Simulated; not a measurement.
# Collinear magnetic orders of VO2

Wanted: the moments of VO2 and the energy of each order that was tried.

Calculated with an electronic-structure code; PBEsol with U = 3.2 eV on V d; plane-wave spin-polarised DFT, collinear, default PAW files, self-consistent single point.

## 1. The structure

The structure is orthorhombic, space group Pnnm (No. 58). Conventional cell: a = 4.479 Å, b = 4.530 Å, c = 3.038 Å, α = 90.00°, β = 90.00°, γ = 90.00°. Nearest to V lie 6 O at 1.91 to 1.99 Å. O has 3 V at 1.91 to 1.99 Å nearest. Farther neighbours and most contacts between anions are not listed.

## 2. Start 1: ferro ++

The density is converged from the given moments; the state reached depends on that start.

All moments start parallel, the simplest order.

input.yaml reads:

```yaml
crystal:
  lattice:
    - [4.478754, 0.0, 0.0]
    - [0.0, 4.529512, 0.0]
    - [0.0, 0.0, 3.03751]
  atoms:
    - { symbol: V, position: [0.0, 0.0, 0.5], spin: 2.0 }
    - { symbol: V, position: [0.5, 0.5, 0.0], spin: 2.0 }
    - { symbol: O, position: [0.290267, 0.308326, 0.5] }
    - { symbol: O, position: [0.709733, 0.691674, 0.5] }
    - { symbol: O, position: [0.209733, 0.808326, 0.0] }
    - { symbol: O, position: [0.790267, 0.191674, 0.0] }
magnetization:
  spin_polarized: true
kpoints:
  mp_grid: { grid: [8, 8, 10] }
hamiltonian:
  xc: pbesol
  hubbard:
    sites: [{ species: V, l: d, u_eff: 3.2 }]
    projectors: ortho-atomic
scf:
  occupations: { method: fermi_dirac, width: 0.1 }
checkpoint:
  write: ground.run
  compress: false
  write_wavefunctions: false
  write_every: 100000
```

Command:

```
dft run input.yaml --threads 4 --pin off --max-ram 8192MiB --backend cpu --events-out ev --progress --plain --runs-dir out
```

Numbers of over 12 decimals in the logs are rounded to 6 here.

The log of the run:

```text
Engine: dft, aarch64-unknown-linux-gnu
Pseudopotentials: kind: paw
Pseudopotential: V, paw, valence charge 13, recommended cutoff 420 eV (normal), V.paw
Pseudopotential: O, paw, valence charge 6, recommended cutoff 420 eV (normal), O.paw
Functional definition: PBEsol
  exchange = pbesol_x
  correlation = pbesol_c
Crystal: 6 atoms, lattice volume = 61.621 Å³
Basis set: ecut = 420 eV, 1203 PW (Γ)
Bands: 33, of which v1, the nominal top of the filled ones, is band 25 counted from 1 (24 counted from 0)
Symmetry: 8 space group operations
Space group: Pnnm (ITA 58), of the structure as read, at distance tolerance 3.9e-5 Å
Magnetic group: BNS 58.393 (UNI 491), of the structure as read, at distance tolerance 3.9e-5 Å
k-points: 150 of 640
Non-local potential: V, projectors of the file, l = 0: 3, l = 1: 2, l = 2: 3, l = 3: 1
Non-local potential: O, projectors of the file, l = 0: 2, l = 1: 2, l = 2: 1
PAW form: soft (Blöchl's): semilocal exchange-correlation on the pseudo side does not see the compensation charge
PAW frozen core: V, regenerated for the run's functional, and the local potential with it (the file was generated under x = pbe(κ = 0.804, μ = 0.219515), c = pbe(β = 0.066725))
PAW frozen core: O, regenerated for the run's functional, and the local potential with it (the file was generated under x = pbe(κ = 0.804, μ = 0.219515), c = pbe(β = 0.066725))
PAW one-centre angular grid: V, 590 points (default); XC on 64 Gauss nodes
PAW one-centre angular grid: O, 110 points (default); XC on 64 Gauss nodes
Initial density: superposition of atomic densities (chi_scale 0.1, normalization cell, long waves kept (reshape's long-wave potential 0.00 eV rms))
Starting moments: Σ|m| = 4 μB on 2 of 6 sites
Initial wavefunctions: pseudopotential atomic-orbital guess
Functional: x = pbesol(κ = 0.804, μ = 0.123457), c = pbesol(β = 0.046)
iter 1 solved again at ethr=2.30e-3 eV; its pass at ethr=3.10e-3 eV (dr2=1.15e0 eV) is discarded
SCF iter   1: F=—  HF=-8010.874614 eV  |F-HF|=—  |Δ(HF+E_count)|=         —  Δρ=5.48e-2 (↑3.96e-2 ↓5.48e-2)  dr2=1.16e0  dr2_m=9.75e-1  M=2.002 μB ∫|m|=3.877 μB  β_m=0.30  ethr=2.30e-3  ⟨swp⟩=1.0  Hψ=46096  notcnv=0
preconditioner: auto → Kerker (q_TF=auto, 2.635 Å⁻¹)  [metal: Δε(μ)=0.002 eV  Ē_g=9.442 eV  σ=0.100 eV  W_gap=0.00  n_scr=18 (ndim 8)  ℏωp=27.6 eV  f_vac=0.000  D(μ)=4.75/eV (n_scr^D=54)]
spin=Collinear: Kerker preconditioning applied to the charge; magnetization (m = ρ↑ − ρ↓) channel mixes plain (no charge-response kernel on spin).
SCF iter   2: F=—  HF=-8011.226362 eV  |F-HF|=—  |Δ(HF+E_count)|=   3.52e-1  Δρ=3.93e-2 (↑3.15e-2 ↓3.93e-2)  dr2=6.26e-1  dr2_m=5.48e-1  M=2.000 μB ∫|m|=3.749 μB  β_m=0.30  ethr=2.30e-3  ⟨swp⟩=1.8  Hψ=11828  notcnv=0
SCF iter   3: F=—  HF=-8011.420433 eV  |F-HF|=—  |Δ(HF+E_count)|=   1.94e-1  Δρ=2.50e-2 (↑2.50e-2 ↓2.46e-2)  dr2=1.50e-1  dr2_m=3.09e-1  M=2.000 μB ∫|m|=3.681 μB  β_m=0.30  ethr=1.25e-3  ⟨swp⟩=2.9  Hψ=17812  notcnv=0
SCF iter   4: F=—  HF=-8011.523607 eV  |F-HF|=—  |Δ(HF+E_count)|=   1.03e-1  Δρ=2.03e-2 (↑2.03e-2 ↓1.56e-2)  dr2=2.49e-2  dr2_m=1.76e-1  M=2.000 μB ∫|m|=3.624 μB  β_m=0.30  ethr=3.01e-4  ⟨swp⟩=2.4  Hψ=18765  notcnv=0  defer=11
SCF iter   5: F=—  HF=-8011.608261 eV  |F-HF|=—  |Δ(HF+E_count)|=   8.47e-2  Δρ=1.35e-2 (↑1.35e-2 ↓1.31e-2)  dr2=6.11e-3  dr2_m=9.68e-2  M=2.000 μB ∫|m|=3.616 μB  β_m=0.30  ethr=4.98e-5  ⟨swp⟩=2.1  Hψ=18471  notcnv=0  defer=102
SCF iter   6: F=—  HF=-8011.668322 eV  |F-HF|=—  |Δ(HF+E_count)|=   6.01e-2  Δρ=1.24e-2 (↑1.24e-2 ↓9.84e-3)  dr2=9.91e-3  dr2_m=6.40e-2  M=2.000 μB ∫|m|=3.589 μB  β_m=0.30  ethr=1.22e-5  ⟨swp⟩=2.1  Hψ=15210  notcnv=0  defer=102
SCF iter   7: F=—  HF=-8011.733583 eV  |F-HF|=—  |Δ(HF+E_count)|=   6.53e-2  Δρ=1.44e-2 (↑1.44e-2 ↓7.37e-3)  dr2=2.54e-2  dr2_m=5.49e-2  M=2.000 μB ∫|m|=3.551 μB  β_m=0.30  ethr=1.22e-5  ⟨swp⟩=1.9  Hψ=13696  notcnv=0  defer=102
SCF iter   8: F=—  HF=-8011.838657 eV  |F-HF|=—  |Δ(HF+E_count)|=   1.05e-1  Δρ=2.10e-2 (↑2.10e-2 ↓5.06e-3)  dr2=8.71e-2  dr2_m=6.92e-2  M=2.000 μB ∫|m|=3.462 μB  β_m=0.30  ethr=1.22e-5  ⟨swp⟩=2.3  Hψ=19173  notcnv=0  defer=129
Mixer restart at iter 8: flushing history
spin-set hold released at iteration 8 (site moments contracting): the magnetisation degrees of freedom join the quasi-Newton model from the next iteration; the mixer history was flushed
[...]
SCF 1 converged in 19 iterations: F = -8012.305908 eV  dr2 = 2.22e-8
  greatest PAW one-centre occupation: 1.000 electrons in one spin orbital (limit 2), on the V atom at site 1 (counted from 0), in its partial waves of l = 0
Symmetry: 4 space group operations
k-points: 210 of 640
Initial density: read from a saved state, or passed on in memory by an earlier SCF of this step, an earlier step, the calling program or the single point that the run made first
Starting moments: Σ|m| = 4 μB on 2 of 6 sites; this step starts from the density that it was given
Initial wavefunctions: those read from a saved state, or passed on in memory by an earlier step or the calling program
iter 1 solved again at ethr=4.42e-11 eV; its pass at ethr=2.00e-6 eV (dr2=2.21e-8 eV) is discarded
SCF iter   1: F=—  HF=-8012.305908 eV  |F-HF|=—  |Δ(HF+E_count)|=         —  Δρ=5.22e-6 (↑5.22e-6 ↓2.21e-6)  dr2=2.22e-8  dr2_m=2.91e-9  M=2.000 μB ∫|m|=2.592 μB  ethr=4.42e-11  ⟨swp⟩=1.0  Hψ=70868  notcnv=0
preconditioner: auto → Resta (q_TF=auto, 2.635 Å⁻¹)  ε∞=9.3  [insulator: Δε(μ)=0.759 eV  Ē_g=9.597 eV  σ=0.100 eV  W_gap=0.96  n_scr=18 (ndim 8)  ℏωp=27.6 eV  f_vac=0.012  D(μ)=0.03/eV (n_scr^D=0)  ε∞_Penn≈9.3]
spin=Collinear: Resta preconditioning applied to the charge; magnetization (m = ρ↑ − ρ↓) channel mixes plain (no charge-response kernel on spin).
SCF iter   2: F=—  HF=-8012.305905 eV  |F-HF|=—  |Δ(HF+E_count)|=   2.87e-6  Δρ=2.76e-5 (↑2.76e-5 ↓1.93e-5)  dr2=8.17e-7  dr2_m=6.89e-8  M=2.000 μB ∫|m|=2.592 μB  ethr=2.00e-6  ⟨swp⟩=1.0  Hψ=52699  notcnv=0
SCF iter   3: F=—  HF=-8012.305908 eV  |F-HF|=—  |Δ(HF+E_count)|=   2.94e-6  Δρ=6.56e-6 (↑5.94e-6 ↓6.56e-6)  dr2=8.79e-8  dr2_m=1.38e-9  M=2.000 μB ∫|m|=2.591 μB  ethr=2.00e-10  ⟨swp⟩=2.0  Hψ=30486  notcnv=0
SCF iter   4: F=-8012.305908 eV  HF=-8012.305908 eV  |F-HF|=2.52e-10  |Δ(HF+E_count)|=   6.42e-9  Δρ=4.73e-7 (↑4.73e-7 ↓3.67e-7)  dr2=4.10e-10  dr2_m=2.55e-11  M=2.000 μB ∫|m|=2.591 μB  ethr=2.00e-10  ⟨swp⟩=1.0  Hψ=29400  notcnv=0
an SCF along what the orbitals of the run's state read of its open shells (or to have them read: on a GPU, or by another smearing), with 4 of the crystal's symmetry operations given up (210 k-points in place of 150), reached no lower state that the run goes on to. This is no proof of a minimum
iter 1 solved again at ethr=4.42e-11 eV; its pass at ethr=2.00e-6 eV (dr2=2.21e-8 eV) is discarded
SCF iter   1: F=—  HF=-8012.305908 eV  |F-HF|=—  |Δ(HF+E_count)|=         —  Δρ=5.22e-6 (↑5.22e-6 ↓2.21e-6)  dr2=2.22e-8  dr2_m=2.91e-9  M=2.000 μB ∫|m|=2.592 μB  ethr=4.42e-11  ⟨swp⟩=1.0  Hψ=70695  notcnv=0
spin=Collinear: Resta preconditioning applied to the charge; magnetization (m = ρ↑ − ρ↓) channel mixes plain (no charge-response kernel on spin).
SCF iter   2: F=—  HF=-8012.305905 eV  |F-HF|=—  |Δ(HF+E_count)|=   3.64e-6  Δρ=1.53e-4 (↑1.53e-4 ↓7.60e-5)  dr2=1.65e-5  dr2_m=1.51e-6  M=2.000 μB ∫|m|=2.593 μB  ethr=2.00e-6  ⟨swp⟩=1.0  Hψ=52532  notcnv=0
SCF iter   3: F=—  HF=-8012.305906 eV  |F-HF|=—  |Δ(HF+E_count)|=   1.82e-6  Δρ=2.35e-5 (↑2.35e-5 ↓8.81e-6)  dr2=3.42e-7  dr2_m=5.69e-8  M=2.000 μB ∫|m|=2.592 μB  ethr=6.23e-8  ⟨swp⟩=1.0  Hψ=29400  notcnv=0
SCF iter   4: F=-8012.305908 eV  HF=-8012.305908 eV  |F-HF|=3.65e-10  |Δ(HF+E_count)|=   1.89e-6  Δρ=6.94e-7 (↑6.94e-7 ↓6.30e-7)  dr2=5.56e-10  dr2_m=5.81e-11  M=2.000 μB ∫|m|=2.592 μB  ethr=2.00e-10  ⟨swp⟩=1.0  Hψ=29400  notcnv=0
an SCF along what the orbitals of the run's state read of its open shells (or to have them read: on a GPU, or by another smearing), with 4 of the crystal's symmetry operations given up (210 k-points in place of 150), reached no lower state that the run goes on to. This is no proof of a minimum
SCF converged after 19 iterations
Magnetization: 2.0001 μB (26.0000 up, 24.0000 down)
Absolute magnetization: 2.5916 μB (∫|ρ↑−ρ↓|, with the PAW one-centre terms)
Spin contamination: 0.0412 ħ² per cell (⟨S²⟩ above its minimum at these occupations)
Per-site moments (μB) at R_I (Å): [(0.874173, 0.787053), (0.874173, 0.787053), (-0.065930, 0.787053), (-0.065930, 0.787053), (-0.065930, 0.787053), (-0.065930, 0.787053)]
Free energy (F): -8012.305908 eV
Harris-Foulkes:  -8012.305908 eV  (|F-HF|=7.74e-9)
Internal energy: -8012.303941 eV  (E = F + TS)
E sigma→0 (E₀):  -8012.304924 eV
Entropy (-TS):   -0.001968 eV (-0.328 meV/atom)
Fermi energy:    9.641749 eV
--- Per-component energies (eV) ---
  E_band       = -477.315196
  E_kinetic    = 1360.313444
  E_local      = -3575.142958  (includes V_loc(G=0)·N_el)
  E_nonlocal   = 94.359401
  E_hartree    = 1432.908998
  E_xc         = -547.616022
  E_vxc        = -699.999617  (∫ρ·V_xc dr)
  E_hubbard    = 5.037756  (on-site DFT+U / exact-exchange correction)
  E_vhub       = 0.093328  (the Hubbard potential's part of the band-sum identity)
  E_paw        = -2773.589623  (= ΣΔE_a)
  E_vpaw       = -522.762114  (= ΣTr[D̂ρ^β])
  E_aug_tail   = 0.010202  (compensation charges beyond the density's cutoff)
  E_ewald      = -4009.025648
  E_core_change = 0.440510  (= ΣΔE_core)
  E_smearing   = -0.001968  (= −TS)
  E_closure    = 0.000000  (closes the sum)
  Σ components = -8012.305908   (vs F -8012.305908, Δ=0.00e0)
Occupation matrices written to <dir>
```

Wall time 1.9 min (4 threads of Arm Neoverse V2, shared host); peak memory 2.6 GiB.

Site moment by atom:

| atom | site moment (μB) |
| --- | --- |
| V1 | 0.874 |
| V2 | 0.874 |
| O3 | -0.066 |
| O4 | -0.066 |
| O5 | -0.066 |
| O6 | -0.066 |

The run ends ferromagnetic, with moments up to 0.874 μB.

## 3. Start 2: antiferro q=(1/2,0,1/2) +−+−

Wavevectors q are in fractions of the reciprocal vectors of the first cell as typed.

Opposed moments come next.

The shells start from the occupation matrices of the lowest run so far, in the hope that the orders share one orbital state.

This order needs a doubled cell of 12 atoms.

input.yaml reads:

```yaml
crystal:
  lattice:
    - [8.957508, 0.0, 0.0]
    - [0.0, 4.529512, 0.0]
    - [4.478754, 0.0, 3.03751]
  atoms:
    - { symbol: V, position: [0.75, 0.0, 0.5], spin: 2.0 }
    - { symbol: V, position: [0.25, 0.0, 0.5], spin: -2.0 }
    - { symbol: V, position: [0.25, 0.5, 0.0], spin: 2.0 }
    - { symbol: V, position: [0.75, 0.5, 0.0], spin: -2.0 }
    - { symbol: O, position: [0.8951335, 0.308326, 0.5] }
    - { symbol: O, position: [0.3951335, 0.308326, 0.5] }
    - { symbol: O, position: [0.1048665, 0.691674, 0.5] }
    - { symbol: O, position: [0.6048665, 0.691674, 0.5] }
    - { symbol: O, position: [0.1048665, 0.808326, 0.0] }
    - { symbol: O, position: [0.6048665, 0.808326, 0.0] }
    - { symbol: O, position: [0.3951335, 0.191674, 0.0] }
    - { symbol: O, position: [0.8951335, 0.191674, 0.0] }
magnetization:
  spin_polarized: true
kpoints:
  mp_grid: { grid: [6, 7, 10] }
hamiltonian:
  xc: pbesol
  hubbard:
    occupation_matrices:
      a0_more:
        matrix:
          - [0.8034, 0.0, 0.0, -0.0094, 0.2736]
          - [0.0, 0.2628, -0.0534, 0.0, 0.0]
          - [0.0, -0.0534, 0.2561, 0.0, 0.0]
          - [-0.0094, 0.0, 0.0, 0.2423, -0.0141]
          - [0.2736, 0.0, 0.0, -0.0141, 0.5643]
      a0_less:
        matrix:
          - [0.1491, 0.0, 0.0, 0.0048, -0.1053]
          - [0.0, 0.2207, -0.0631, 0.0, 0.0]
          - [0.0, -0.0631, 0.212, 0.0, 0.0]
          - [0.0048, 0.0, 0.0, 0.1707, -0.0042]
          - [-0.1053, 0.0, 0.0, -0.0042, 0.238]
      a1_more:
        matrix:
          - [0.8034, 0.0, 0.0, -0.0094, -0.2736]
          - [0.0, 0.2628, 0.0534, 0.0, 0.0]
          - [0.0, 0.0534, 0.2561, 0.0, 0.0]
          - [-0.0094, 0.0, 0.0, 0.2423, 0.0141]
          - [-0.2736, 0.0, 0.0, 0.0141, 0.5643]
      a1_less:
        matrix:
          - [0.1491, 0.0, 0.0, 0.0048, 0.1053]
          - [0.0, 0.2207, 0.0631, 0.0, 0.0]
          - [0.0, 0.0631, 0.212, 0.0, 0.0]
          - [0.0048, 0.0, 0.0, 0.1707, 0.0042]
          - [0.1053, 0.0, 0.0, 0.0042, 0.238]
    sites:
      - { site: 0, l: d, u_eff: 3.2, starting_ns: [{ spin: up, occupation_matrix: a0_more }, { spin: down, occupation_matrix: a0_less }] }
      - { site: 1, l: d, u_eff: 3.2, starting_ns: [{ spin: up, occupation_matrix: a0_less }, { spin: down, occupation_matrix: a0_more }] }
      - { site: 2, l: d, u_eff: 3.2, starting_ns: [{ spin: up, occupation_matrix: a1_more }, { spin: down, occupation_matrix: a1_less }] }
      - { site: 3, l: d, u_eff: 3.2, starting_ns: [{ spin: up, occupation_matrix: a1_less }, { spin: down, occupation_matrix: a1_more }] }
    projectors: ortho-atomic
scf:
  occupations: { method: fermi_dirac, width: 0.1 }
  lower_state_search: "off"
checkpoint:
  write: ground.run
  compress: false
  write_wavefunctions: false
  write_every: 100000
```

The log of the run:

```text
[...]
Crystal: 12 atoms, lattice volume = 123.241 Å³
Basis set: ecut = 420 eV, 2423 PW (Γ)
Bands: 66, of which v1, the nominal top of the filled ones, is band 50 counted from 1 (49 counted from 0)
Symmetry: 4 space group operations
[...]
k-points: 128 of 420
[...]
Starting moments: Σ|m| = 8 μB on 4 of 12 sites
Starting magnetic order: antiferromagnet; a translation exchanges its spin sublattices: spin-degenerate at every k-point
[...]
SCF iter  15: F=-16024.566765 eV  HF=-16024.566765 eV  |F-HF|=5.42e-9  |Δ(HF+E_count)|=   2.95e-7  Δρ=4.70e-6 (↑4.70e-6 ↓4.70e-6)  dr2=3.70e-8  dr2_m=9.06e-9  M=0.000 μB ∫|m|=4.626 μB  ethr=3.81e-11  ⟨swp⟩=1.0  Hψ=23558  notcnv=0
SCF 1 converged in 15 iterations: F = -16024.566765 eV  dr2 = 3.70e-8
[...]
SCF converged after 15 iterations
Magnetization: 0.0000 μB (50.0000 up, 50.0000 down)
Absolute magnetization: 4.6269 μB (∫|ρ↑−ρ↓|, with the PAW one-centre terms)
[...]
Per-site moments (μB) at R_I (Å): [(0.818734, 0.787053), (-0.818734, 0.787053), (0.818734, 0.787053), (-0.818734, 0.787053), (-0.030747, 0.787053), (0.030747, 0.787053), (0.030747, 0.787053), (-0.030747, 0.787053), (-0.030747, 0.787053), (0.030747, 0.787053), (-0.030747, 0.787053), (0.030747, 0.787053)]
Free energy (F): -16024.566765 eV
[...]
Internal energy: -16024.565269 eV  (E = F + TS)
E sigma→0 (E₀):  -16024.566017 eV
Entropy (-TS):   -0.001496 eV (-0.125 meV/atom)
Fermi energy:    9.691228 eV
[...]
--- Specified on-site occupations, and those of the state reported ---
  electrons in the specified blocks: 12.4776 specified, 12.4693 found
  site 0 (l=d) ↑: largest change of an orbital's occupation 0.0269; electrons 2.1289 specified, 2.0939 found; spectral distance 0.0239
[...]
site 1 (l=d) ↓: largest change of an orbital's occupation 0.0269; electrons 2.1289 specified, 2.0939 found; spectral distance 0.0239
[...]
Occupation matrices written to <dir>
```

It took 28 s on 4 threads; peak memory 1.7 GiB.

Site moment by atom:

| atom | site moment (μB) |
| --- | --- |
| V1 | 0.819 |
| V2 | -0.819 |
| V3 | 0.819 |
| V4 | -0.819 |
| O5 | -0.031 |
| O6 | 0.031 |
| O7 | 0.031 |
| O8 | -0.031 |
| O9 | -0.031 |
| O10 | 0.031 |
| O11 | -0.031 |
| O12 | 0.031 |

The run ends antiferromagnetic, with moments up to 0.819 μB, 3.75 meV an atom above the first run in free energy.

## 4. Order 3, typed as antiferro +−

A self-consistent run from these starting moments shows which magnetic state they lead to.

The shells start from the occupation matrices of the lowest run so far, in the hope that the orders share one orbital state.

input.yaml reads:

```yaml
crystal:
  lattice:
    - [4.478754, 0.0, 0.0]
    - [0.0, 4.529512, 0.0]
    - [0.0, 0.0, 3.03751]
  atoms:
    - { symbol: V, position: [0.0, 0.0, 0.5], spin: 2.0 }
    - { symbol: V, position: [0.5, 0.5, 0.0], spin: -2.0 }
    - { symbol: O, position: [0.290267, 0.308326, 0.5] }
    - { symbol: O, position: [0.709733, 0.691674, 0.5] }
    - { symbol: O, position: [0.209733, 0.808326, 0.0] }
    - { symbol: O, position: [0.790267, 0.191674, 0.0] }
magnetization:
  spin_polarized: true
kpoints:
  mp_grid: { grid: [8, 8, 10] }
hamiltonian:
  xc: pbesol
  hubbard:
    occupation_matrices:
      a0_more:
        matrix:
          - [0.8034, 0.0, 0.0, -0.0094, 0.2736]
          - [0.0, 0.2628, -0.0534, 0.0, 0.0]
          - [0.0, -0.0534, 0.2561, 0.0, 0.0]
          - [-0.0094, 0.0, 0.0, 0.2423, -0.0141]
          - [0.2736, 0.0, 0.0, -0.0141, 0.5643]
      a0_less:
        matrix:
          - [0.1491, 0.0, 0.0, 0.0048, -0.1053]
          - [0.0, 0.2207, -0.0631, 0.0, 0.0]
          - [0.0, -0.0631, 0.212, 0.0, 0.0]
          - [0.0048, 0.0, 0.0, 0.1707, -0.0042]
          - [-0.1053, 0.0, 0.0, -0.0042, 0.238]
      a1_more:
        matrix:
          - [0.8034, 0.0, 0.0, -0.0094, -0.2736]
          - [0.0, 0.2628, 0.0534, 0.0, 0.0]
          - [0.0, 0.0534, 0.2561, 0.0, 0.0]
          - [-0.0094, 0.0, 0.0, 0.2423, 0.0141]
          - [-0.2736, 0.0, 0.0, 0.0141, 0.5643]
      a1_less:
        matrix:
          - [0.1491, 0.0, 0.0, 0.0048, 0.1053]
          - [0.0, 0.2207, 0.0631, 0.0, 0.0]
          - [0.0, 0.0631, 0.212, 0.0, 0.0]
          - [0.0048, 0.0, 0.0, 0.1707, 0.0042]
          - [0.1053, 0.0, 0.0, 0.0042, 0.238]
    sites:
      - { site: 0, l: d, u_eff: 3.2, starting_ns: [{ spin: up, occupation_matrix: a0_more }, { spin: down, occupation_matrix: a0_less }] }
      - { site: 1, l: d, u_eff: 3.2, starting_ns: [{ spin: up, occupation_matrix: a1_less }, { spin: down, occupation_matrix: a1_more }] }
    projectors: ortho-atomic
scf:
  occupations: { method: fermi_dirac, width: 0.1 }
  lower_state_search: "off"
checkpoint:
  write: ground.run
  compress: false
  write_wavefunctions: false
  write_every: 100000
```

The log of the run:

```text
[...]
Crystal: 6 atoms, lattice volume = 61.621 Å³
Basis set: ecut = 420 eV, 1203 PW (Γ)
Bands: 33, of which v1, the nominal top of the filled ones, is band 25 counted from 1 (24 counted from 0)
Symmetry: 4 space group operations
[...]
k-points: 204 of 640
[...]
Starting moments: Σ|m| = 4 μB on 2 of 6 sites
[...]
Free energy (F): -8012.268438 eV
[...]
Internal energy: -8012.267834 eV  (E = F + TS)
E sigma→0 (E₀):  -8012.268136 eV
Entropy (-TS):   -0.000604 eV (-0.101 meV/atom)
Fermi energy:    9.759145 eV
[...]
--- Specified on-site occupations, and those of the state reported ---
  electrons in the specified blocks: 6.2388 specified, 6.2332 found
[...]
Occupation matrices written to <dir>
[key lines of the parts left out:]
SCF converged after 13 iterations
Magnetization: 0.0000 μB (25.0000 up, 25.0000 down)
```

Elapsed: 16 s, on 4 threads; peak memory 0.92 GiB; 58 s of CPU time.

Site moment by atom:

| atom | site moment (μB) |
| --- | --- |
| V1 | 0.819 |
| V2 | -0.819 |
| O3 | -0.017 |
| O4 | -0.017 |
| O5 | 0.017 |
| O6 | 0.017 |

The run ends antiferromagnetic, with moments up to 0.819 μB, 6.24 meV an atom above the first run in free energy.

[end of part 1 of 2]

[Logs and program files are shortened in this print: banners, set-up blocks, solver, clock and traceback lines can be left out without a mark of their own.]

[Logs are printed without paths, hosts, clocks, repeated set-up lines and the standing remarks that a program may print on its own settings, such as how far it seeks lower states.]

[Hosts, paths, dates, database ids (printed as entryN), source tags and the programs' standing remarks are cut or masked in the printed files.]

[Where a cell is said to come from a database of computed structures, the database is the Materials Project.]
